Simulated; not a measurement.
# Charge state +1 of Ni_Al in Al3GaN4 (Pm)

How does the lattice of Al3GaN4 (Pm) respond to Ni_Al at charge +1, and which states lie at the filling edge? The model is a cell of 96 host atoms with 1 Al taken out and 1 Ni put in.

Program: an electronic-structure code. Level of theory: plane-wave PAW DFT, PBEsol; relaxation and single points of a defect supercell at fixed charge in a uniform background. Results are calculated unless marked as measured.

### 1. The starting structure

The cell holds 96 atoms: 35 Al, 12 Ga, 48 N and 1 Ni. Cell: a = 10.087 Å, b = 9.390 Å, c = 10.836 Å, α = 90.0°, β = 90.0°, γ = 90.0°. It derives from Al3GaN4 (space group Pm). Nearest the centre at fractional (0.500, 0.500, 0.417): Ni66 at 0.00 Å, N85 at 1.90 Å, N69 at 1.90 Å, N23 at 1.90 Å, N78 at 1.90 Å, Al73 at 3.10 Å, Ga68 at 3.10 Å, Ga84 at 3.10 Å. The cell carries charge +1.

The host's dielectric constants go in as inputs: (4.99, 4.79, 4.80) for the electrons alone, (9.98, 8.63, 8.67) with the ions, from a response run on this crystal (DFPT, PBEsol) at that run's own cell.

The cell's shortest repeat is 9.4 Å.

### 2. Relaxing the atoms, PBEsol

Each atom starts 0.05 Å or so off its site in a random direction: a symmetric start keeps its symmetry, and would miss off-centre moves and Jahn–Teller distortions. Forces are taken at one point at (¼, ¼, ¼). The cell holds 1 electron fewer than the neutral one, with a uniform background that keeps it neutral on the whole.

A first try with fixed occupations did not converge (80 cycles in all, 33 s). This run has a Fermi–Dirac width of 0.01 eV.

qp1.relax_smeared/input.yaml reads:

```yaml
crystal:
  lattice:
    - [10.08692036, 0.0, 0.00025278]
    - [0.0, 9.39015678, 0.0]
    - [-0.00644816, 0.0, 10.83601904]
  atoms:
    - { symbol: Al, position: [0.25011429, 0.16666667, 0.08366547] }
    - { symbol: Al, position: [0.00045975, 0.16666667, 0.41740262] }
    - { symbol: Al, position: [0.00054363, 0.0, 0.16584607] }
    - { symbol: Ga, position: [0.24970976, 0.0, 0.33310101] }
    - { symbol: "N", position: [0.05558729, 0.0, 0.33316331] }
    - { symbol: "N", position: [0.06122767, 0.16666667, 0.08357752] }
    - { symbol: "N", position: [0.31256195, 0.16666667, 0.42009678] }
    - { symbol: "N", position: [0.31159516, 0.0, 0.16314772] }
    - { symbol: Al, position: [0.25011429, 0.16666667, 0.58366547] }
    - { symbol: Al, position: [0.00045975, 0.16666667, 0.91740262] }
    - { symbol: Al, position: [0.00054363, 0.0, 0.66584607] }
    - { symbol: Ga, position: [0.24970976, 0.0, 0.83310101] }
    - { symbol: "N", position: [0.05558729, 0.0, 0.83316331] }
    - { symbol: "N", position: [0.06122767, 0.16666667, 0.58357752] }
    - { symbol: "N", position: [0.31256195, 0.16666667, 0.92009678] }
    - { symbol: "N", position: [0.31159516, 0.0, 0.66314772] }
    - { symbol: Al, position: [0.25011429, 0.5, 0.08366547] }
    - { symbol: Al, position: [0.00045975, 0.5, 0.41740262] }
    - { symbol: Al, position: [0.00054363, 0.33333333, 0.16584607] }
    - { symbol: Ga, position: [0.24970976, 0.33333333, 0.33310101] }
    - { symbol: "N", position: [0.05558729, 0.33333333, 0.33316331] }
    - { symbol: "N", position: [0.06122767, 0.5, 0.08357752] }
    - { symbol: "N", position: [0.31256195, 0.5, 0.42009678] }
    - { symbol: "N", position: [0.31159516, 0.33333333, 0.16314772] }
    - { symbol: Al, position: [0.25011429, 0.5, 0.58366547] }
    - { symbol: Al, position: [0.00045975, 0.5, 0.91740262] }
    - { symbol: Al, position: [0.00054363, 0.33333333, 0.66584607] }
    - { symbol: Ga, position: [0.24970976, 0.33333333, 0.83310101] }
    - { symbol: "N", position: [0.05558729, 0.33333333, 0.83316331] }
    - { symbol: "N", position: [0.06122767, 0.5, 0.58357752] }
    - { symbol: "N", position: [0.31256195, 0.5, 0.92009678] }
    - { symbol: "N", position: [0.31159516, 0.33333333, 0.66314772] }
    - { symbol: Al, position: [0.25011429, 0.83333333, 0.08366547] }
    - { symbol: Al, position: [0.00045975, 0.83333333, 0.41740262] }
    - { symbol: Al, position: [0.00054363, 0.66666667, 0.16584607] }
    - { symbol: Ga, position: [0.24970976, 0.66666667, 0.33310101] }
    - { symbol: "N", position: [0.05558729, 0.66666667, 0.33316331] }
    - { symbol: "N", position: [0.06122767, 0.83333333, 0.08357752] }
    - { symbol: "N", position: [0.31256195, 0.83333333, 0.42009678] }
    - { symbol: "N", position: [0.31159516, 0.66666667, 0.16314772] }
    - { symbol: Al, position: [0.25011429, 0.83333333, 0.58366547] }
    - { symbol: Al, position: [0.00045975, 0.83333333, 0.91740262] }
    - { symbol: Al, position: [0.00054363, 0.66666667, 0.66584607] }
    - { symbol: Ga, position: [0.24970976, 0.66666667, 0.83310101] }
    - { symbol: "N", position: [0.05558729, 0.66666667, 0.83316331] }
    - { symbol: "N", position: [0.06122767, 0.83333333, 0.58357752] }
    - { symbol: "N", position: [0.31256195, 0.83333333, 0.92009678] }
    - { symbol: "N", position: [0.31159516, 0.66666667, 0.66314772] }
    - { symbol: Al, position: [0.75011429, 0.16666667, 0.08366547] }
    - { symbol: Al, position: [0.50045975, 0.16666667, 0.41740262] }
    - { symbol: Al, position: [0.50054363, 0.0, 0.16584607] }
    - { symbol: Ga, position: [0.74970976, 0.0, 0.33310101] }
    - { symbol: "N", position: [0.55558729, 0.0, 0.33316331] }
    - { symbol: "N", position: [0.56122767, 0.16666667, 0.08357752] }
    - { symbol: "N", position: [0.81256195, 0.16666667, 0.42009678] }
    - { symbol: "N", position: [0.81159516, 0.0, 0.16314772] }
    - { symbol: Al, position: [0.75011429, 0.16666667, 0.58366547] }
    - { symbol: Al, position: [0.50045975, 0.16666667, 0.91740262] }
    - { symbol: Al, position: [0.50054363, 0.0, 0.66584607] }
    - { symbol: Ga, position: [0.74970976, 0.0, 0.83310101] }
    - { symbol: "N", position: [0.55558729, 0.0, 0.83316331] }
    - { symbol: "N", position: [0.56122767, 0.16666667, 0.58357752] }
    - { symbol: "N", position: [0.81256195, 0.16666667, 0.92009678] }
    - { symbol: "N", position: [0.81159516, 0.0, 0.66314772] }
    - { symbol: Al, position: [0.75011429, 0.5, 0.08366547] }
    - { symbol: Ni, position: [0.50045975, 0.5, 0.41740262] }
    - { symbol: Al, position: [0.50054363, 0.33333333, 0.16584607] }
    - { symbol: Ga, position: [0.74970976, 0.33333333, 0.33310101] }
    - { symbol: "N", position: [0.55558729, 0.33333333, 0.33316331] }
    - { symbol: "N", position: [0.56122767, 0.5, 0.08357752] }
    - { symbol: "N", position: [0.81256195, 0.5, 0.42009678] }
    - { symbol: "N", position: [0.81159516, 0.33333333, 0.16314772] }
    - { symbol: Al, position: [0.75011429, 0.5, 0.58366547] }
    - { symbol: Al, position: [0.50045975, 0.5, 0.91740262] }
    - { symbol: Al, position: [0.50054363, 0.33333333, 0.66584607] }
    - { symbol: Ga, position: [0.74970976, 0.33333333, 0.83310101] }
    - { symbol: "N", position: [0.55558729, 0.33333333, 0.83316331] }
    - { symbol: "N", position: [0.56122767, 0.5, 0.58357752] }
    - { symbol: "N", position: [0.81256195, 0.5, 0.92009678] }
    - { symbol: "N", position: [0.81159516, 0.33333333, 0.66314772] }
    - { symbol: Al, position: [0.75011429, 0.83333333, 0.08366547] }
    - { symbol: Al, position: [0.50045975, 0.83333333, 0.41740262] }
    - { symbol: Al, position: [0.50054363, 0.66666667, 0.16584607] }
    - { symbol: Ga, position: [0.74970976, 0.66666667, 0.33310101] }
    - { symbol: "N", position: [0.55558729, 0.66666667, 0.33316331] }
    - { symbol: "N", position: [0.56122767, 0.83333333, 0.08357752] }
    - { symbol: "N", position: [0.81256195, 0.83333333, 0.42009678] }
    - { symbol: "N", position: [0.81159516, 0.66666667, 0.16314772] }
    - { symbol: Al, position: [0.75011429, 0.83333333, 0.58366547] }
    - { symbol: Al, position: [0.50045975, 0.83333333, 0.91740262] }
    - { symbol: Al, position: [0.50054363, 0.66666667, 0.66584607] }
    - { symbol: Ga, position: [0.74970976, 0.66666667, 0.83310101] }
    - { symbol: "N", position: [0.55558729, 0.66666667, 0.83316331] }
    - { symbol: "N", position: [0.56122767, 0.83333333, 0.58357752] }
    - { symbol: "N", position: [0.81256195, 0.83333333, 0.92009678] }
    - { symbol: "N", position: [0.81159516, 0.66666667, 0.66314772] }
  host:
    repeats: [2, 3, 2]
    atoms:
      - { symbol: Al, position: [0.50022857, 0.5, 0.16733093] }
      - { symbol: Al, position: [0.00091951, 0.5, 0.83480524] }
      # ... 6 more atoms of the perfect host
total_charge: 1
basis:
  ecutwfc: 420
  xc_grid: 2
hamiltonian:
  xc: pbesol
kpoints:
  mp_grid: { grid: [1, 1, 1], shift: [0.25, 0.25, 0.25] }
scf:
  occupations: { method: fermi_dirac, width: 0.01 }
  max_iter: 80
output:
  forces: true
  charged_corrections:
    epsilon: [4.99, 4.79, 4.8]
    static_epsilon: [9.98, 8.63, 8.67]
    defect_position: [0.50046, 0.5, 0.417403]
relax:
  f_tol: 0.02
  max_steps: 80
  random_displacement: { amplitude: 0.05, seed: 3163 }
checkpoint:
  write: "../qp1.relax_smeared.run"
  compress: false
  write_wavefunctions: true
  write_every: 100000
```

Started as:

```console
$ dft run input.yaml --threads 4 --pin off --max-ram 14131MiB --backend cpu --events-out ev --progress --plain --runs-dir out
```

Numbers of over 12 decimals in the logs are rounded to 6 here.

What it wrote:

```text
[... repeated set-up lines and file paths are left out, and long positions are rounded to six places ...]
Engine: dft, x86_64-unknown-linux-gnu
Pseudopotentials: kind: paw
Pseudopotential: Al, paw, valence charge 3, recommended cutoff 420 eV (normal), Al.paw
Pseudopotential: Ga, paw, valence charge 13, recommended cutoff 420 eV (normal), Ga.paw
Pseudopotential: N, paw, valence charge 5, recommended cutoff 420 eV (normal), N.paw
Pseudopotential: Ni, paw, valence charge 18, recommended cutoff 420 eV (normal), Ni.paw
Functional definition: PBEsol
  exchange = pbesol_x
  correlation = pbesol_c
Crystal: 96 atoms, lattice volume = 1026.364 Å³
Basis set: ecut = 420 eV, 20007 PW (Γ), exchange–correlation on 144×128×150 points (8 copies of the dense FFT grid, shifted against one another)
Bands: 355, of which v1, the nominal top of the filled ones, is band 259 counted from 1 (258 counted from 0)
Symmetry: 1 space group operations
k-points: 1
Non-local potential: Al, projectors of the file, l = 0: 2, l = 1: 2, l = 2: 1
Non-local potential: Ga, projectors of the file, l = 0: 2, l = 1: 2, l = 2: 3, l = 3: 1
Non-local potential: N, projectors of the file, l = 0: 2, l = 1: 2, l = 2: 1
Non-local potential: Ni, projectors of the file, l = 0: 3, l = 1: 2, l = 2: 3, l = 3: 1
PAW form: soft (Blöchl's): semilocal exchange-correlation on the pseudo side does not see the compensation charge
PAW frozen core: Al, regenerated for the run's functional, and the local potential with it (the file was generated under x = pbe(κ = 0.804, μ = 0.219515), c = pbe(β = 0.066725))
PAW frozen core: Ga, regenerated for the run's functional, and the local potential with it (the file was generated under x = pbe(κ = 0.804, μ = 0.219515), c = pbe(β = 0.066725))
PAW frozen core: N, regenerated for the run's functional, and the local potential with it (the file was generated under x = pbe(κ = 0.804, μ = 0.219515), c = pbe(β = 0.066725))
PAW frozen core: Ni, regenerated for the run's functional, and the local potential with it (the file was generated under x = pbe(κ = 0.804, μ = 0.219515), c = pbe(β = 0.066725))
PAW one-centre angular grid: Al, 110 points (default); XC on 64 Gauss nodes
PAW one-centre angular grid: Ga, 590 points (default); XC on 64 Gauss nodes
PAW one-centre angular grid: N, 110 points (default); XC on 64 Gauss nodes
PAW one-centre angular grid: Ni, 590 points (default); XC on 64 Gauss nodes
Initial density: superposition of atomic densities (neutral atoms scaled as one to the charged cell's electrons: chi_scale 0, normalization atom), corrected by the library's trained network
Initial wavefunctions: pseudopotential atomic-orbital guess
Functional: x = pbesol(κ = 0.804, μ = 0.123457), c = pbesol(β = 0.046)
SCF iter   1: F=—  HF=-87369.603131 eV  |F-HF|=—  |Δ(HF+E_count)|=         —  Δρ=1.91e-2  dr2=4.62e0  ethr=1.77e-3  ⟨swp⟩=6.0  Hψ=1365  notcnv=0  defer=82
preconditioner: auto → Resta (q_TF=auto, 2.434 Å⁻¹)  ε∞=4.3  [insulator: Δε(μ)=0.041 eV  Ē_g=14.471 eV  σ=0.010 eV  W_gap=0.77  n_scr=260 (ndim 8)  ℏωp=26.2 eV  f_vac=0.000  D(μ)=41.13/eV (n_scr^D=336)  ε∞_Penn≈4.3]
SCF iter   2: F=—  HF=-87369.087421 eV  |F-HF|=—  |Δ(HF+E_count)|=   5.16e-1  Δρ=2.02e-2  dr2=2.23e0  ethr=8.91e-4  ⟨swp⟩=2.0  Hψ=416  notcnv=0  defer=90
SCF iter   3: F=—  HF=-87368.951641 eV  |F-HF|=—  |Δ(HF+E_count)|=   1.36e-1  Δρ=1.62e-2  dr2=1.30e0  ethr=4.30e-4  ⟨swp⟩=2.0  Hψ=528  notcnv=0  defer=90
SCF iter   4: F=—  HF=-87368.789416 eV  |F-HF|=—  |Δ(HF+E_count)|=   1.62e-1  Δρ=1.21e-2  dr2=3.73e-1  ethr=2.51e-4  ⟨swp⟩=3.0  Hψ=418  notcnv=0  defer=88
SCF iter   5: F=—  HF=-87368.750075 eV  |F-HF|=—  |Δ(HF+E_count)|=   3.93e-2  Δρ=8.45e-3  dr2=2.75e-1  ethr=7.20e-5  ⟨swp⟩=1.0  Hψ=267  notcnv=0  defer=88
SCF iter   6: F=—  HF=-87368.767275 eV  |F-HF|=—  |Δ(HF+E_count)|=   1.72e-2  Δρ=1.29e-2  dr2=5.08e-1  ethr=5.31e-5  ⟨swp⟩=2.0  Hψ=534  notcnv=0  defer=88
SCF iter   7: F=—  HF=-87368.741766 eV  |F-HF|=—  |Δ(HF+E_count)|=   2.55e-2  Δρ=8.33e-3  dr2=2.15e-1  ethr=5.31e-5  ⟨swp⟩=2.0  Hψ=268  notcnv=0  defer=88
SCF iter   8: F=—  HF=-87368.728060 eV  |F-HF|=—  |Δ(HF+E_count)|=   1.37e-2  Δρ=6.72e-3  dr2=1.33e-1  ethr=4.16e-5  ⟨swp⟩=1.0  Hψ=267  notcnv=0  defer=88
SCF iter   9: F=—  HF=-87368.724423 eV  |F-HF|=—  |Δ(HF+E_count)|=   3.64e-3  Δρ=5.86e-3  dr2=1.15e-1  ethr=2.57e-5  ⟨swp⟩=1.0  Hψ=267  notcnv=0  defer=88
SCF iter  10: F=—  HF=-87368.719597 eV  |F-HF|=—  |Δ(HF+E_count)|=   4.83e-3  Δρ=1.85e-3  dr2=1.14e-2  ethr=2.23e-5  ⟨swp⟩=1.0  Hψ=267  notcnv=0  defer=88
SCF iter  11: F=—  HF=-87368.719261 eV  |F-HF|=—  |Δ(HF+E_count)|=   3.36e-4  Δρ=1.24e-3  dr2=4.12e-3  ethr=2.21e-6  ⟨swp⟩=1.0  Hψ=267  notcnv=0  defer=88
SCF iter  12: F=—  HF=-87368.717996 eV  |F-HF|=—  |Δ(HF+E_count)|=   1.27e-3  Δρ=6.68e-4  dr2=1.46e-3  ethr=7.95e-7  ⟨swp⟩=1.0  Hψ=355  notcnv=0  defer=88
SCF iter  13: F=—  HF=-87368.717924 eV  |F-HF|=—  |Δ(HF+E_count)|=   7.15e-5  Δρ=2.28e-4  dr2=2.03e-4  ethr=2.82e-7  ⟨swp⟩=1.0  Hψ=267  notcnv=0  defer=88
SCF iter  14: F=—  HF=-87368.717912 eV  |F-HF|=—  |Δ(HF+E_count)|=   1.20e-5  Δρ=7.30e-5  dr2=1.74e-5  ethr=3.91e-8  ⟨swp⟩=1.0  Hψ=267  notcnv=0  defer=88
SCF iter  15: F=—  HF=-87368.717911 eV  |F-HF|=—  |Δ(HF+E_count)|=   4.70e-7  Δρ=5.93e-5  dr2=1.21e-5  ethr=1.93e-9  ⟨swp⟩=4.0  Hψ=883  notcnv=0
SCF iter  16: F=-87368.717910 eV  HF=-87368.717910 eV  |F-HF|=1.64e-7  |Δ(HF+E_count)|=   9.94e-7  Δρ=6.67e-6  dr2=2.11e-7  ethr=1.93e-9  ⟨swp⟩=3.0  Hψ=878  notcnv=0
SCF 1 converged in 16 iterations: F = -87368.717910 eV  dr2 = 2.11e-7
  greatest PAW one-centre occupation: 1.000 electrons in one spin orbital (limit 2), on the Ni atom at site 65 (counted from 0), in its partial waves of l = 1
relax step   1: F+E_penalty+E_count = -87368.71791033 eV  Δ(F+E_penalty+E_count) = +0.000e0 eV  max|allowed force component| = 1.919e0 eV/Å  Δτ_max = 0.0000 Å  (16 SCF iters, dr2 threshold 1.00e-5 eV, accepted)
[...]
relax step   2: F+E_penalty+E_count = -87370.43586128 eV  Δ(F+E_penalty+E_count) = -1.718e0 eV  max|allowed force component| = 1.072e0 eV/Å  Δτ_max = 0.0565 Å  (13 SCF iters, dr2 threshold 1.00e-4 eV, accepted)
relax step   3: F+E_penalty+E_count = -87371.00581865 eV  Δ(F+E_penalty+E_count) = -5.700e-1 eV  max|allowed force component| = 2.676e0 eV/Å  Δτ_max = 0.2000 Å  (11 SCF iters, dr2 threshold 7.18e-5 eV, accepted)
relax step   4: F+E_penalty+E_count = -87371.19855064 eV  Δ(F+E_penalty+E_count) = -1.927e-1 eV  max|allowed force component| = 3.441e-1 eV/Å  Δτ_max = 0.1612 Å  (13 SCF iters, dr2 threshold 1.00e-4 eV, accepted)
relax step   5: F+E_penalty+E_count = -87371.20394533 eV  Δ(F+E_penalty+E_count) = -5.395e-3 eV  max|allowed force component| = 1.705e-1 eV/Å  Δτ_max = 0.0334 Å  (11 SCF iters, dr2 threshold 7.40e-6 eV, accepted)
relax step   6: F+E_penalty+E_count = -87371.16555654 eV  Δ(F+E_penalty+E_count) = +3.839e-2 eV  max|allowed force component| = 4.435e-1 eV/Å  Δτ_max = 0.0598 Å  (13 SCF iters, dr2 threshold 1.82e-6 eV, rejected (line search))
relax step   7: F+E_penalty+E_count = -87371.21433959 eV  Δ(F+E_penalty+E_count) = -1.039e-2 eV  max|allowed force component| = 2.595e-2 eV/Å  Δτ_max = 0.0277 Å  (15 SCF iters, accepted)
[...]
relax step   8: F+E_penalty+E_count = -87371.21452456 eV  Δ(F+E_penalty+E_count) = -1.850e-4 eV  max|allowed force component| = 8.950e-3 eV/Å  Δτ_max = 0.0035 Å  (11 SCF iters, accepted)
NSCF: frozen V_eff on 1 k-points
the band table was solved once a step of the walk had ended and its energy, with any forces and stress, was formed, with the checks that follow a solve (1493 applications of the Hamiltonian). They found nothing against the state; [...]
SCF converged after 11 iterations
Free energy (F): -87371.214525 eV
Harris-Foulkes:  -87371.214525 eV  (|F-HF|=4.60e-9)
Internal energy: -87371.194629 eV  (E = F + TS)
E sigma→0 (E₀):  -87371.204577 eV
Entropy (-TS):   -0.019895 eV (-0.207 meV/atom)
Fermi energy:    8.411388 eV
--- Per-component energies (eV) ---
  E_band       = -191.133851
  E_kinetic    = 8902.612172
  E_local      = -44001.157031  (includes V_loc(G=0)·N_el)
  E_nonlocal   = 8331.153379
  E_hartree    = 19351.736979
  E_xc         = -5186.859955
  E_vxc        = -5535.418822  (∫ρ·V_xc dr)
  E_paw        = -46843.059074  (= ΣΔE_a)
  E_vpaw       = -6591.801486  (= ΣTr[D̂ρ^β])
  E_aug_tail   = 0.004002  (compensation charges beyond the density's cutoff)
  E_ewald      = -27938.196733
  E_core_change = 12.571632  (= ΣΔE_core)
  E_smearing   = -0.019895  (= −TS)
  E_closure    = 0.000000  (closes the sum)
  E_deformation_potential = 17.439159  (in the stress; not in F)
  Σ components = -87371.214525   (vs F -87371.214525, Δ=0.00e0)
--- Forces (eV/Å), atoms counted from 1 ---
  atom   1  Al     0.00063778    -0.00096477     0.00017823
  atom   2  Al     0.00084510    -0.00117564    -0.00119992
  [... 17 atoms left out ...]
  atom  20  Ga     0.00322869    -0.00126559    -0.00041385
  [... 2 atoms left out ...]
  atom  23  N     -0.00624928    -0.00242249    -0.00092380
  [... 1 atom left out ...]
  atom  25  Al     0.00078130     0.00215587     0.00610141
  [... 40 atoms left out ...]
  atom  66  Ni     0.00836219    -0.00719882     0.00750022
  [... 1 atom left out ...]
  atom  68  Ga     0.00156502     0.00202871     0.00094212
  atom  69  N     -0.00286598     0.00353393    -0.00740296
  [... 3 atoms left out ...]
  atom  73  Al    -0.00047218    -0.00083358    -0.00402344
  [... 4 atoms left out ...]
  atom  78  N     -0.00039169     0.00894925    -0.00344789
  [... 5 atoms left out ...]
  atom  84  Ga     0.00115827    -0.00245020    -0.00108607
  atom  85  N      0.00297775    -0.00139988     0.00254677
  [... 11 atoms left out ...]
  max |Σ_I F_I| component: 8.13e-5 eV/Å
--- Charged-cell corrections in eV (Makov–Payne, q = +1.000 e, ε = [9.980, 8.630, 8.670]) ---
  F (periodic)     = -87371.214525  (uncorrected; the corrections below are reported, never added to it)
  E_corr1          = +0.221687  (monopole, q²α_M/2ε̄L, of the cell on which ε is isotropic)
  F Makov-Payne    = -87370.992838  (F + E_corr1; no measured alignment; for a localised charge, not one spread in a band: unchecked)
  no potential alignment in this run, which stands beside a crystal: run the host's input off dft write-host-input, and read the two finished runs by dft place-levels (neither reads a slab, a wire or a sheet, whose cell leaves a vacuum)
--- Band table (eV) ---
  k-point 0: bands = ["-95.5057", "-56.3180", "-55.9552", "-55.8065", [... 347 left out ...] "17.5005", "17.5169", "17.5542", "17.5748"]
--- Relaxed structure (8 steps of the walk, 7 accepted, 0 SCFs on fresh bases) ---
  F+E_penalty+E_count = -87371.21452456 eV   max|allowed force component| = 8.950e-3 eV/Å
  atoms:
    - { symbol: Al, position: [0.248912, 0.165560, 0.082015] }
    - { symbol: Al, position: [0.000109, 0.166621, 0.416930] }
    [... 17 atoms left out ...]
    - { symbol: Ga, position: [0.250126, 0.329181, 0.330058] }
    [... 2 atoms left out ...]
    - { symbol: N, position: [0.318900, 0.496652, 0.417504] }
    [... 1 atom left out ...]
    - { symbol: Al, position: [0.253121, 0.500217, 0.585352] }
    [... 40 atoms left out ...]
    - { symbol: Ni, position: [0.503288, 0.497417, 0.416210] }
    [... 1 atom left out ...]
    - { symbol: Ga, position: [0.749632, 0.334220, 0.332660] }
    - { symbol: N, position: [0.551402, 0.330182, 0.330519] }
    [... 3 atoms left out ...]
    - { symbol: Al, position: [0.751666, 0.501914, 0.582877] }
    [... 4 atoms left out ...]
    - { symbol: N, position: [0.560226, 0.504069, 0.584440] }
    [... 5 atoms left out ...]
    - { symbol: Ga, position: [0.751464, 0.667153, 0.333420] }
    - { symbol: N, position: [0.555119, 0.668803, 0.334640] }
    [... 11 atoms left out ...]
```

Wall time 85 s (4 threads of Intel Xeon 6975P-C (Granite Rapids), shared host); peak memory 2.4 GiB.

[end of part 1 of 2]

[Logs are printed without paths, hosts, clocks, repeated set-up lines and the standing remarks that a program may print on its own settings, such as how far it seeks lower states.]

[Hosts, paths, dates, database ids (printed as entryN), source tags and the programs' standing remarks are cut or masked in the printed files.]

[A defect's name tells the site on which it was built; relaxed atoms can leave that site.]

[For some hosts the program warned that the k-mesh of the response run may be too coarse for force constants and the static dielectric constant; such warnings are not shown here.]
